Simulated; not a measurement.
**MgTe (Fm-3m): phonon inputs changed**

Wanted: the effect of changed and faulty phonon settings on MgTe (Fm-3m).

Calculated with an electronic-structure code; DFT LDA, scalar-relativistic, plane waves, PAW; PAW set soft_1.

This is a report of a sequence of runs, with most program output left out.

### Step 1. The structure

Symmetry: Fm-3m, No. 225, cubic system. Conventional cell: a = 5.846 Å, b = 5.846 Å, c = 5.846 Å, α = 90.00°, β = 90.00°, γ = 90.00°. Mg has 6 Te at 2.92 Å nearest. Nearest to Te lie 6 Mg at 2.92 Å. Farther neighbours and most contacts between anions are not listed.

As a file:

```cif
data_structure
_symmetry_space_group_name_H-M 'Fm-3m'
_symmetry_Int_Tables_number 225
_cell_length_a 5.8465
_cell_length_b 5.8465
_cell_length_c 5.8465
_cell_angle_alpha 90.000
_cell_angle_beta 90.000
_cell_angle_gamma 90.000
_cell_volume 199.84
loop_
_atom_site_label
_atom_site_type_symbol
_atom_site_symmetry_multiplicity
_atom_site_Wyckoff_symbol
_atom_site_fract_x
_atom_site_fract_y
_atom_site_fract_z
_atom_site_occupancy
Mg1 Mg 4 a 0.00000 0.00000 0.00000 1
Te1 Te 4 b 0.50000 0.00000 0.00000 1
```

### Step 2. Linear response at the zone centre

The cell comes from relaxations at this level that are not shown. The zone centre comes first: it holds the modes that light can see, as far as symmetry allows. The response to a homogeneous field gives the Born charges and the dielectric tensor.

File input.yaml:

```yaml
crystal:
  lattice:
    - [0.0, 2.9232286855, 2.9232286855]
    - [2.9232286855, 0.0, 2.9232286855]
    - [2.9232286855, 2.9232286855, 0.0]
  atoms:
    - { symbol: Mg, position: [0.0, 0.0, 0.0] }
    - { symbol: Te, position: [0.5, 0.5, 0.5] }
kpoints:
  mp_grid: { grid: [12, 12, 12] }
hamiltonian:
  xc: lda
  pseudopotentials: { kind: paw, paw: { folder: soft_1 }, xc_functional: pbe }
scf:
  occupations: { method: fixed }
output:
  eigenvalues: true
phonons:
  method: dfpt
  dielectric: true
  rigid_motions: translations
```

On the command line:

```bash
$ dft run input.yaml --threads 4 --pin off --max-ram 10240MiB --backend cpu --events-out ev --progress --plain --runs-dir out
```

The job ended after 32 s (4 threads of Arm Neoverse V2, shared host; peak memory 1.1 GiB).

This step gave:

```
gap on the k-mesh                                       : 0.3878 eV
volume per atom                                         : 24.98 Å³
sum-rule residual before enforcement                    : 9.48e-5 eV/Å²
miss of the charge sum rule                             : 0.001025 e
estimated error of the dielectric tensor                : 0.02571
estimated error of the Born charges                     : 0.01729 e
point group                                             : m-3m
highest optical mode at the zone centre (no LO-TO term) : 161 cm⁻¹
lowest optical zone-centre mode                         : 161 cm⁻¹
mean high-frequency dielectric constant                 : 8.952
largest Born charge (third of the trace)                : 2.665 e
mean static dielectric constant                         : 22.17
top of the zone-centre spectrum with the field          : 253.4 cm⁻¹
```

Without the LO-TO term. Patterns of degenerate modes are one choice out of their space. Modes at Γ, with each element's share of the kinetic energy:

```tsv
mode	frequency (cm⁻¹)	symmetry	Mg %	Te %
1	0.0	acoustic	16	84
2	0.0	acoustic	16	84
3	0.0	acoustic	16	84
4	161.0	T1u	84	16
5	161.0	T1u	84	16
6	161.0	T1u	84	16
```

Displacements in mode 6 (161.0 cm⁻¹), the largest set to 1:
```
Mg1  0.00  1.00 -0.32
Te2  0.00 -0.19  0.06
```

Before it was imposed, the acoustic sum rule was missed by 9.5e-5 eV/Å² and the charge sum rule by 0.0010 e. Small misses are needed for a sound result but don't prove that mesh and cutoff are converged. The lowest optical mode is real, 161 cm⁻¹.

### Step 3. The dispersion

Stability and thermal properties need the whole zone. Linear response on a 4×4×4 q mesh gives force constants as far as a supercell of that size would, and the tensors from the zone-centre run are typed in so that the long-range dipole term is interpolated apart.

input.yaml, the sections that differ from step 2:

```yaml
phonons:
  method: dfpt
  qmesh: [4, 4, 4]
  temperatures: { t_max: 1000, t_step: 50 }
  qpath:
    path:
      - [[0.0, 0.0, 0.0], [0.5, 0.0, 0.5], [0.625, 0.25, 0.625]]
      - [[0.375, 0.375, 0.75], [0.0, 0.0, 0.0], [0.5, 0.5, 0.5], [0.5, 0.25, 0.75], [0.5, 0.0, 0.5]]
    npoints: 10
  non_analytic_term:
    high_frequency_dielectric_tensor: [[8.9524, 0.0, 0.0], [0.0, 8.9524, 0.0], [0.0, 0.0, 8.9524]]
    born_effective_charges:
      - { species: Mg, tensor: [[2.665, 0.0, 0.0], [0.0, 2.665, 0.0], [0.0, 0.0, 2.665]] }
      - { species: Te, tensor: [[-2.665, 0.0, 0.0], [0.0, -2.665, 0.0], [0.0, 0.0, -2.665]] }
    source: "zone-centre run at this cell"
# crystal, kpoints, hamiltonian, scf, output: as in step 2
```

Elapsed: 3.9 min, on 4 threads; peak memory 3.3 GiB; 15 min of CPU time.

Numbers from this step:

- sum-rule residual before enforcement: 9.69e-5 eV/Å²
- lowest frequency on the path: 0 cm⁻¹
- highest frequency on the path or at a solved wavevector: 285.2 cm⁻¹
- mean frequency: 133.3 cm⁻¹
- Debye temperature (second moment): 273 K
- logarithmic mean frequency: 117.7 cm⁻¹
- lowest mode on the q mesh (acoustic modes at Γ apart): 39.72 cm⁻¹
- zero-point energy per atom: 24.78 meV
- heat capacity at 300 K: 23.95 J/(mol atoms K)
- vibrational entropy at 300 K: 39.72 J/(mol atoms K)
- edges of the widest gap between branches, on path and mesh: 123.2, 157 cm⁻¹

Frequencies (cm⁻¹) solved at each irreducible wavevector; negative means imaginary. Frequencies by wavevector, by row:

```tsv
q in reciprocal lattice units	star	mode 1	mode 2	mode 3	mode 4	mode 5	mode 6
0 0 0	1	0	0	0	161	161	161
0 0 0.25	8	53.8	53.8	92.1	164.9	164.9	270.2
0 0 -0.5	4	64.3	64.3	123.2	174.7	174.7	285.2
0 0.25 0.25	6	45.7	45.7	104.9	167.5	167.5	208.8
0 0.25 -0.5	24	63.3	89.7	93.5	169.6	181.6	209.8
0 0.25 -0.25	12	67.2	69.7	114	169.9	173.9	234.6
0 -0.5 -0.5	3	39.7	39.7	69.1	172.8	172.8	185.2
0.25 -0.5 -0.25	6	70.1	70.1	99.1	179.6	179.6	189
```

Symmetry leaves 8 wavevectors to solve. The lowest mode among them, the acoustic zeros apart, lies at q = (0, -0.5, -0.5) and is real, 39.7 cm⁻¹.

### Step 4. Test: a supercell key

The change under test: a supercell key. Against the base run the input also has no typed dielectric and Born tensors, no q mesh and a cap on SCF iterations.

This step: DFT LDA, scalar-relativistic, plane waves, PAW.

input.yaml, the sections that differ from step 3:

```yaml
scf:
  occupations: { method: fixed }
  max_iter: 90
phonons:
  method: dfpt
  supercell: [2, 2, 2]
# crystal, kpoints, hamiltonian, output: as in step 3
```

Wall time 0.02 s (4 threads); peak memory 0.054 GiB.

The input was rejected at the start.

The program's message: “Error: invalid value for `phonons.supercell`: set with method: dfpt — a finite-displacement knob: the key is read under method: fd alone, which displaces atoms in that supercell; dfpt displaces nothin …”

The fault put into the input: a supercell asked of linear response.

### Step 5. Test: response accuracy high

The change under test: response accuracy high. The key sets when the response loops end. Against the base run the input also has a 2×2×2 q mesh and its own field response in place of the typed tensors.

This step: DFT LDA, scalar-relativistic, plane waves, PAW; PAW set soft_1.

input.yaml, the sections that differ from step 4:

```yaml
scf:
  occupations: { method: fixed }
phonons:
  method: dfpt
  dielectric: true
  rigid_motions: translations
  qmesh: [2, 2, 2]
  temperatures: { t_max: 1000, t_step: 50 }
  qpath:
    path:
      - [[0.0, 0.0, 0.0], [0.5, 0.0, 0.5], [0.625, 0.25, 0.625]]
      - [[0.375, 0.375, 0.75], [0.0, 0.0, 0.0], [0.5, 0.5, 0.5], [0.5, 0.25, 0.75], [0.5, 0.0, 0.5]]
    npoints: 10
  response_accuracy: high
# crystal, kpoints, hamiltonian, output: as in step 4
```

Run time: 68 s. Hardware: 4 threads; peak memory 1.3 GiB; 4.4 min of CPU time.

Numbers from this step:

- sum-rule residual before enforcement: 8.83e-5 eV/Å²
- mean frequency: 133.6 cm⁻¹
- Debye temperature (second moment): 279 K
- logarithmic mean frequency: 114.1 cm⁻¹
- zero-point energy per atom: 24.84 meV
- heat capacity at 300 K: 23.91 J/(mol atoms K)
- vibrational entropy at 300 K: 40.51 J/(mol atoms K)
- edges of the widest gap between branches, on path and mesh: 123.2, 152.9 cm⁻¹

Frequencies (cm⁻¹) solved at each irreducible wavevector; negative means imaginary. Frequencies by wavevector, by row:

```tsv
q in reciprocal lattice units	star	mode 1	mode 2	mode 3	mode 4	mode 5	mode 6
0 0 0	1	0	0	0	161	161	161
0 0 -0.5	4	64.3	64.3	123.2	174.7	174.7	285.2
0 -0.5 -0.5	3	39.7	39.7	69.1	172.8	172.8	185.2
```

Without the LO-TO term. Patterns of degenerate modes are one choice out of their space. The modes at Γ (shares of kinetic energy by element, %):

```tsv
mode	frequency (cm⁻¹)	symmetry	Mg %	Te %
1	0.0	acoustic	16	84
2	0.0	acoustic	16	84
3	0.0	acoustic	16	84
4	161.0	T1u	84	16
5	161.0	T1u	84	16
6	161.0	T1u	84	16
```

With response accuracy high the modes at Γ move by less than 0.1 cm⁻¹.

### Step 6. Test: a typed displacement of 0.002 Å

The change under test: a typed displacement of 0.002 Å. A short step drowns in force noise and a long one picks up anharmonic terms. Against the base run the input also has finite displacements, to which this key belongs, in place of linear response, in a 2×2×2 supercell and no typed dielectric and Born tensors.

input.yaml: that of step 5 with these lines changed.

```diff
@@ -18,6 +18,4 @@
 phonons:
-  method: dfpt
-  dielectric: true
-  rigid_motions: translations
-  qmesh: [2, 2, 2]
+  method: fd
+  supercell: [2, 2, 2]
   temperatures: { t_max: 1000, t_step: 50 }
@@ -28,2 +26,2 @@
     npoints: 10
-  response_accuracy: high
+  amplitude: 0.002
```

It took 78 s on 4 threads; peak memory 2.3 GiB.

Numbers from this step:

* atoms in the supercell: 16
* sum-rule residual before enforcement: 8.01e-5 eV/Å²

Without the LO-TO term. Patterns of degenerate modes are one choice out of their space. The modes at Γ (shares of kinetic energy by element, %):

```tsv
mode	frequency (cm⁻¹)	symmetry	Mg %	Te %
1	0.0	acoustic	16	84
2	0.0	acoustic	16	84
3	0.0	acoustic	16	84
4	161.0	T1u	84	16
5	161.0	T1u	84	16
6	161.0	T1u	84	16
```

With finite displacements and a typed displacement of 0.002 Å in place of linear response, the modes at Γ move by less than 0.1 cm⁻¹.

### Step 7. Test: response accuracy low

The change under test: response accuracy low. The key sets when the response loops end. Against the base run the input also has a 2×2×2 q mesh and its own field response in place of the typed tensors.

input.yaml: that of step 6 with these lines changed.

```diff
@@ -18,4 +18,6 @@
 phonons:
-  method: fd
-  supercell: [2, 2, 2]
+  method: dfpt
+  dielectric: true
+  rigid_motions: translations
+  qmesh: [2, 2, 2]
   temperatures: { t_max: 1000, t_step: 50 }
@@ -26,2 +28,2 @@
     npoints: 10
-  amplitude: 0.002
+  response_accuracy: low
```

It took 60 s on 4 threads; peak memory 1.4 GiB; 3.9 min of CPU time.

Numbers from this step:

| Property | Result |
| --- | --- |
| sum-rule residual before enforcement | 1.07e-4 eV/Å² |

Frequencies (cm⁻¹) solved at each irreducible wavevector; negative means imaginary. Frequencies by wavevector, by row:

```tsv
q in reciprocal lattice units	star	mode 1	mode 2	mode 3	mode 4	mode 5	mode 6
0 0 0	1	0	0	0	161	161	161
0 0 -0.5	4	64.3	64.3	123.2	174.7	174.7	285.2
0 -0.5 -0.5	3	39.7	39.7	69.1	172.8	172.8	185.2
```

Without the LO-TO term. Patterns of degenerate modes are one choice out of their space. Modes at Γ, with each element's share of the kinetic energy:

```tsv
mode	frequency (cm⁻¹)	symmetry	Mg %	Te %
1	0.0	acoustic	16	84
2	0.0	acoustic	16	84
3	0.0	acoustic	16	84
4	161.0	T1u	84	16
5	161.0	T1u	84	16
6	161.0	T1u	84	16
```

With response accuracy low the modes at Γ move by less than 0.1 cm⁻¹.

### Step 8. Summary of results

| Quantity | Value |
| --- | --- |
| highest optical mode at the zone centre (no LO-TO term), base | 161 cm⁻¹ |
| lowest optical zone-centre mode, base | 161 cm⁻¹ |
| highest optical mode at the zone centre (no LO-TO term), response accuracy high | 161 cm⁻¹ |
| lowest optical zone-centre mode, response accuracy high | 161 cm⁻¹ |
| highest optical mode at the zone centre (no LO-TO term), a typed displacement of 0.002 Å | 161 cm⁻¹ |
| lowest optical zone-centre mode, a typed displacement of 0.002 Å | 161 cm⁻¹ |
| highest optical mode at the zone centre (no LO-TO term), response accuracy low | 161 cm⁻¹ |
| lowest optical zone-centre mode, response accuracy low | 161 cm⁻¹ |

What this shows: With a supercell key the run was refused at the start: a supercell asked of linear response. With response accuracy high the modes at Γ move by less than 0.1 cm⁻¹. With finite displacements and a typed displacement of 0.002 Å in place of linear response, the modes at Γ move by less than 0.1 cm⁻¹. With response accuracy low the modes at Γ move by less than 0.1 cm⁻¹. Spin-orbit coupling is left out, which can matter for the heavy elements here. The PAW files were made for PBE and serve the other functionals too. These are harmonic frequencies at zero temperature: anharmonic shifts, linewidths and thermal expansion are left out.

[Logs are printed without paths, hosts, clocks, repeated set-up lines and the standing remarks that a program may print on its own settings, such as how far it seeks lower states.]

[Hosts, paths, dates, database ids (printed as entryN), source tags and the programs' standing remarks are cut or masked in the printed files.]
